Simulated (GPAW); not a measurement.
**Li2HN (R3m): G0W0 with GPAW, start to end**

Aim: the G0W0 gap of Li2HN (R3m) on LDA, step by step.

Method: LDA and many-body steps on it, plane waves, in GPAW 26.7.0.

Report form: the programs' logs are mostly left out.

### Step 1. Starting point

Symmetry: R3m, No. 160, trigonal system. The conventional cell has a = 3.603 Å, b = 3.603 Å, c = 9.097 Å, α = 90.00°, β = 90.00°, γ = 120.00°. Nearest to Li lie 1 H at 1.76 Å and 3 N at 2.09 Å. Li has 4 N at 2.07 to 2.29 Å and 3 H at 2.08 Å nearest. Nearest to H lie 1 N at 1.03 Å and 4 Li at 1.76 to 2.08 Å. N has 1 H at 1.03 Å and 7 Li at 2.07 to 2.29 Å nearest. Farther neighbours and most contacts between anions are not listed.

As a file:

```cif
data_structure
_symmetry_space_group_name_H-M 'R3m:H'
_symmetry_Int_Tables_number 160
_cell_length_a 3.6031
_cell_length_b 3.6031
_cell_length_c 9.0970
_cell_angle_alpha 90.000
_cell_angle_beta 90.000
_cell_angle_gamma 120.000
_cell_volume 102.28
loop_
_atom_site_label
_atom_site_type_symbol
_atom_site_symmetry_multiplicity
_atom_site_Wyckoff_symbol
_atom_site_fract_x
_atom_site_fract_y
_atom_site_fract_z
_atom_site_occupancy
Li1 Li 3 a 0.66667 0.33333 0.05112 1
Li2 Li 3 a 0.00000 0.00000 0.25275 1
H1 H 3 a 0.66667 0.33333 0.24482 1
N1 N 3 a 0.00000 0.00000 0.02497 1
```

The cell and positions are those that the Materials Project relaxed with its own functionals (PBE, PBE+U or r2SCAN), kept fixed.

### Step 2. Ground state

This step: GPAW 26.7.0; DFT, LDA, plane waves, PAW.

The ground-state density comes first.

Input file run.py:

```python
import json
import numpy as np
from gpaw.mpi import world
from ase import Atoms
from gpaw import GPAW, PW, FermiDirac

atoms = Atoms(['Li', 'Li', 'H', 'N'],
    cell=[[1.8015508543, 1.0401258707, 3.0323412269],
      [-1.8015508543, 1.0401258707, 3.0323412269],
      [0.0000000000, -2.0802517414, 3.0323412269]],
    scaled_positions=[[0.2822100000, 0.2822100000, 0.2822100000],
      [0.7472460000, 0.7472460000, 0.7472460000],
      [0.0885170000, 0.0885170000, 0.0885170000],
      [0.9750260000, 0.9750260000, 0.9750260000]],
    pbc=(True, True, True))
calc = GPAW(mode=PW(600),
    xc='LDA',
    kpts={'size': (8, 8, 8), 'gamma': True},
    occupations=FermiDirac(0.001),
    nbands=-8,
    convergence={'density': 1e-6, 'bands': -3},
    maxiter=100,
    txt='gs.txt')
atoms.calc = calc
res = {'energy': atoms.get_potential_energy()}
kpts = calc.get_ibz_k_points()
res['kpts'] = kpts
res['eigenvalues'] = [calc.get_eigenvalues(kpt=k) for k in range(len(kpts))]
res['n_electrons'] = calc.get_number_of_electrons()
calc.write('gs.gpw')

if world.rank == 0:
    with open('result.json', 'w') as f:
        json.dump(res, f, default=lambda x: x.tolist())
```

Run with:

```
mpirun -n 4 gpaw python run.py
```

It took 6.5 s on 4 MPI ranks of Arm Neoverse V2, shared host; peak memory 0.62 GiB.

This step gave:

```
total energy               : -18.45 eV
gap                        : 2.419 eV
k of the valence top       : 0, 0, 0
k of the conduction bottom : 0, 0, 0
least direct gap           : 2.419 eV
```

The gap is direct, at Γ.

### Step 3. Bands along the symmetry lines

The cheap functional maps the bands first; the places of the edges decide which points the dearer methods must see.

Input file run.py:

```python
import json
import numpy as np
from gpaw.mpi import world
from gpaw import GPAW

path = [[0.000000, 0.000000, 0.000000],
    [-0.062500, -0.062500, -0.062500],
    [-0.125000, -0.125000, -0.125000],
    [-0.187500, -0.187500, -0.187500],
    [-0.250000, -0.250000, -0.250000],
    [-0.312500, -0.312500, -0.312500],
    [-0.375000, -0.375000, -0.375000],
    [-0.437500, -0.437500, -0.437500],
    [-0.500000, -0.500000, -0.500000],
    [-0.500000, -0.468138, -0.531862],
    [-0.500000, -0.436276, -0.563724],
    [-0.500000, -0.404414, -0.595586],
    [-0.500000, -0.372552, -0.627448],
    [-0.500000, -0.340690, -0.659310],
    [-0.500000, -0.308828, -0.691172],
    [-0.500000, -0.276966, -0.723034],
    [-0.500000, -0.245104, -0.754896],
    [-0.245104, 0.245104, -0.500000],
    [-0.214466, 0.214466, -0.500000],
    [-0.183828, 0.183828, -0.500000],
    [-0.153190, 0.153190, -0.500000],
    [-0.122552, 0.122552, -0.500000],
    [-0.091914, 0.091914, -0.500000],
    [-0.061276, 0.061276, -0.500000],
    [-0.030638, 0.030638, -0.500000],
    [0.000000, 0.000000, -0.500000],
    [0.000000, 0.000000, -0.437500],
    [0.000000, 0.000000, -0.375000],
    [0.000000, 0.000000, -0.312500],
    [0.000000, 0.000000, -0.250000],
    [0.000000, 0.000000, -0.187500],
    [0.000000, 0.000000, -0.125000],
    [0.000000, 0.000000, -0.062500],
    [0.000000, 0.000000, 0.000000],
    [0.000000, 0.046569, -0.046569],
    [0.000000, 0.093138, -0.093138],
    [0.000000, 0.139707, -0.139707],
    [0.000000, 0.186276, -0.186276],
    [0.000000, 0.232845, -0.232845],
    [0.000000, 0.279414, -0.279414],
    [0.000000, 0.325983, -0.325983],
    [0.000000, 0.372552, -0.372552],
    [-0.372552, 0.000000, -0.627448],
    [-0.388483, 0.000000, -0.611517],
    [-0.404414, 0.000000, -0.595586],
    [-0.420345, 0.000000, -0.579655],
    [-0.436276, 0.000000, -0.563724],
    [-0.452207, 0.000000, -0.547793],
    [-0.468138, 0.000000, -0.531862],
    [-0.484069, 0.000000, -0.515931],
    [-0.500000, 0.000000, -0.500000],
    [-0.437500, 0.000000, -0.437500],
    [-0.375000, 0.000000, -0.375000],
    [-0.312500, 0.000000, -0.312500],
    [-0.250000, 0.000000, -0.250000],
    [-0.187500, 0.000000, -0.187500],
    [-0.125000, 0.000000, -0.125000],
    [-0.062500, 0.000000, -0.062500],
    [0.000000, 0.000000, 0.000000]]
calc = GPAW('gs.gpw').fixed_density(kpts=path,
    symmetry='off',
    nbands=14,
    convergence={'bands': 10},
    txt='bands.txt')
res = {}
kpts = calc.get_ibz_k_points()
res['kpts'] = kpts
res['eigenvalues'] = [calc.get_eigenvalues(kpt=k) for k in range(len(kpts))]
res['n_electrons'] = calc.get_number_of_electrons()

if world.rank == 0:
    with open('result.json', 'w') as f:
        json.dump(res, f, default=lambda x: x.tolist())
```

Run with:

```
mpirun -n 4 gpaw python run.py
```

Wall time 5 s (4 MPI ranks); peak memory 0.65 GiB; 20 s of CPU time.

Numbers from this step:

* gap: 2.419 eV
* k of the valence top: 0, 0, 0
* k of the conduction bottom: 0, 0, 0
* least direct gap: 2.419 eV

The gap is 2.419 eV, as in the run before at this level.

Electronic bands along the path, in eV, zero at the top of the highest filled band; v1 is the highest filled band, c1 the lowest empty one:

```
     point      v4     v3     v2     v1    c1    c2     c3     c4
         Γ  -14.02  -3.30   0.00   0.00  2.42  6.65   8.21   8.21
   halfway  -13.81  -4.76  -0.24  -0.24  3.90  7.14   8.62   8.62
         T  -13.56  -5.91  -0.44  -0.44  5.57  7.19   8.34   8.34
   halfway  -13.55  -5.58  -1.10  -0.89  4.95  7.44   8.70   9.42
        H2  -13.58  -4.77  -1.96  -1.51  4.49  6.72   9.34  10.07
jump to H0  -13.58  -4.77  -1.96  -1.51  4.49  6.72   9.34  10.07
   halfway  -13.66  -4.23  -2.36  -1.09  4.72  6.06   9.24   9.87
         L  -13.71  -4.23  -2.24  -0.55  4.59  6.91   8.11   8.33
   halfway  -13.87  -3.71  -1.43  -0.30  3.63  6.85   8.51   8.68
         Γ  -14.02  -3.30   0.00   0.00  2.42  6.65   8.21   8.21
   halfway  -13.82  -3.67  -1.85  -0.67  4.13  6.35   8.54   9.50
        S0  -13.60  -4.49  -2.20  -1.38  3.81  7.23   9.73  10.22
jump to S2  -13.60  -4.49  -2.20  -1.38  3.81  7.23   9.73  10.22
   halfway  -13.59  -4.67  -1.82  -1.47  3.06  7.65   9.87  10.32
         F  -13.58  -4.73  -1.63  -1.48  2.71  7.64  10.14  10.45
   halfway  -13.81  -4.12  -1.06  -0.82  3.52  6.94   8.96   9.23
         Γ  -14.02  -3.30   0.00   0.00  2.42  6.65   8.21   8.21
```

### Step 4. Empty states on the mesh, 4×4×4 mesh, 228 bands

The sums over transitions need many empty states on a uniform mesh; this step solves for them.

Input file run.py:

```python
import json
import numpy as np
from gpaw.mpi import world
from gpaw import GPAW

calc = GPAW('gs.gpw').fixed_density(kpts={'size': (4, 4, 4), 'gamma': True},
    parallel={'domain': 1, 'band': 1},
    txt='nscf.txt')
calc.diagonalize_full_hamiltonian(nbands=228)
calc.write('full.gpw', mode='all')
res = {}
kpts = calc.get_ibz_k_points()
res['kpts'] = kpts
res['eigenvalues'] = [calc.get_eigenvalues(kpt=k) for k in range(len(kpts))]
res['n_electrons'] = calc.get_number_of_electrons()

if world.rank == 0:
    with open('result.json', 'w') as f:
        json.dump(res, f, default=lambda x: x.tolist())
```

Run with:

```
mpirun -n 4 gpaw python run.py
```

Wall time 9.8 s (4 MPI ranks); peak memory 1.1 GiB; 39 s of CPU time.

Numbers from this step:

| Property | Result |
| --- | --- |
| gap | 2.419 eV |
| k of the valence top | 0, 0, 0 |
| k of the conduction bottom | 0, 0, 0 |
| least direct gap | 2.419 eV |
| k points computed | 13 |
| lowest point of the top converged band, above the valence top | 192.5220 eV |

On this mesh the gap is 2.419 eV.

### Step 5. Screening and self-energy, 4×4×4 mesh, 101 bands, screening to 120 eV

Now the one-shot GW correction: screening in the RPA, then the self-energy of the levels asked for.

This step: G0W0 on LDA, plane waves, PAW.

Input file run.py:

```python
import json
import numpy as np
from gpaw.mpi import world
from gpaw.response.g0w0 import G0W0

gw = G0W0('full.gpw',
    filename='gw',
    kpts=[0],
    bands=(2, 6),
    ecut=120,
    nbands=101,
    integrate_gamma='WS',
    ppa=True)
gw.calculate()
res = {mode: {k: v for k, v in r.items() if k != 'sigma_eskwn'}
       for mode, r in gw.all_results.items()}

if world.rank == 0:
    with open('result.json', 'w') as f:
        json.dump(res, f, default=lambda x: x.tolist())
```

Run with:

```
mpirun -n 4 gpaw python run.py
```

Wall time 18 s (4 MPI ranks); peak memory 0.93 GiB.

This step gave:

```yaml
g0w0_gap_on_the_points_computed: 4.143 eV
least_direct_g0w0_gap_on_the_computed_points: 4.143 eV
z_at_the_valence_top: 0.7706
z_at_the_conduction_bottom: 0.8187
starting_gap_on_the_mesh: 2.419 eV
k_of_the_valence_top: 0, 0, 0
k_of_the_conduction_bottom: 0, 0, 0
```

The gap on the mesh goes from 2.42 eV to 4.14 eV, a correction of +1.72 eV.

Limits: finite bands, cutoff and mesh; coarse k mesh. v1 is the top filled band, c1 the lowest empty one. The levels before and after the correction (eV, zero at the valence-band top of each column):

|  | conduction bottom | valence top |
| --- | --- | --- |
| Kohn-Sham | 2.42 | 0.00 |
| G0W0 | 4.14 | 0.00 |

```
             level  energy (eV)
Kohn-Sham  Γ v2-v1        0.000
Kohn-Sham     Γ c1        2.419
Kohn-Sham     Γ c2        6.646
     G0W0  Γ v2-v1        0.000
     G0W0     Γ c1        4.143
     G0W0     Γ c2        8.729
```

### Step 6. Where the time went

Times are wall times on 4 MPI ranks of Arm Neoverse V2, shared host, good to a factor of about two.

| step | time | share | memory (GiB) |
| --- | --- | --- | --- |
| ground state | 6.5 s | 17 % | 0.62 |
| bands along the symmetry lines | 5 s | 13 % | 0.65 |
| empty states on the mesh | 9.8 s | 25 % | 1.1 |
| screening and self-energy | 18 s | 45 % | 0.93 |

### Step 7. Outcome

```
LDA gap              : 2.42 eV, direct
G0W0 gap on the mesh : 4.14 eV
GW settings          : 4×4×4 mesh, 101 bands, screening to 120 eV, Godby-Needs plasmon pole
known limits         : not at the basis limit; coarse k mesh
```

G0W0 moves the gap on the mesh from 2.42 eV to 4.14 eV (+1.72 eV), with Z of 0.77 and 0.82 at the edges. Only 1 of the mesh's irreducible points was corrected, so a valley elsewhere could overtake. The dearest step here is «screening and self-energy». Bands and cutoff are finite, so the gap is not at the basis limit. The miss can reach some tenths of an eV and take either sign; the mesh is an error of its own. These stock PAW sets were not made for GW. In the G0W0 run levels were corrected at 1 k point alone, so a gap called «on the mesh» is the least over those, and an edge elsewhere would be missed. The 4×4×4 mesh is coarse for this cell, which bears on the long-range parts of exchange and screening.

[Paths, hosts, dates, memory and timing lines, banners, echoed tables and standing remarks are left out of the program output.]

[Logs are printed without paths, hosts, clocks, repeated set-up lines and the standing remarks that a program may print on its own settings, such as how far it seeks lower states.]

[Runs of the session that timed out or met a known fault of the program may be left out.]

[Hosts, paths, dates, database ids (printed as entryN), source tags and the programs' standing remarks are cut or masked in the printed files.]
